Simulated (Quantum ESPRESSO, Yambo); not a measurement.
HfS2 (P-3m1), treated twice.

```
Hf S
1.0
     3.63966    0.00000    0.00000
    -1.81983    3.15204    0.00000
     0.00000    0.00000    6.05556
Hf S
1 2
Direct
  0.00000 0.00000 0.00000
  0.66667 0.33333 0.76395
  0.33333 0.66667 0.23605
```

The cell and positions are those that the Materials Project relaxed with its own functionals (PBE, PBE+U or r2SCAN), kept fixed. Spin-orbit coupling is left out unless a run names it.

The first (Yambo, G0W0 on PBE, norm-conserving files, 6×6×4 mesh, 130 bands, screening to 136.1 eV, Godby-Needs plasmon pole) moved the gap on the mesh from 1.24 eV to 2.39 eV.

Question: What gap does the second give (Yambo, one-shot COHSEX on PBE, norm-conserving files, 6×6×4 mesh, 130 bands, screening to 136.1 eV, static)?

3.02 eV, that is +0.63 eV from the first. The static limit lacks the factor Z and usually overshoots.

In the one-shot COHSEX run levels were corrected at 3 k points alone, so a gap called «on the mesh» is the least over those, and an edge elsewhere would be missed.

The many-body steps are scalar-relativistic: spin-orbit coupling is not in them.

Measured cost of this study's runs, whether or not they are used above (PBE, HfS2, 3 atoms, k-mesh 6×6×4, cutoff 50 Ry), all on 4 MPI ranks of Arm Neoverse V2, shared host:

| program | run | bands | wall time |
| --- | --- | --- | --- |
| Quantum ESPRESSO's pw.x | SCF | – | 4.8 s |
| Quantum ESPRESSO's pw.x | states at fixed density | 301 | 63 s |

Each time is that of one step. Some steps read the files of earlier runs, which need not all be listed here.

[Paths, hosts, dates, memory and timing lines, banners, echoed tables and standing remarks are left out of the program output.]

[Logs are printed without paths, hosts, clocks, repeated set-up lines and the standing remarks that a program may print on its own settings, such as how far it seeks lower states.]

[Runs of the session that timed out or met a known fault of the program may be left out.]

[Hosts, paths, dates, database ids (printed as entryN), source tags and the programs' standing remarks are cut or masked in the printed files.]

[This study's Quantum ESPRESSO runs used version 7.5.]
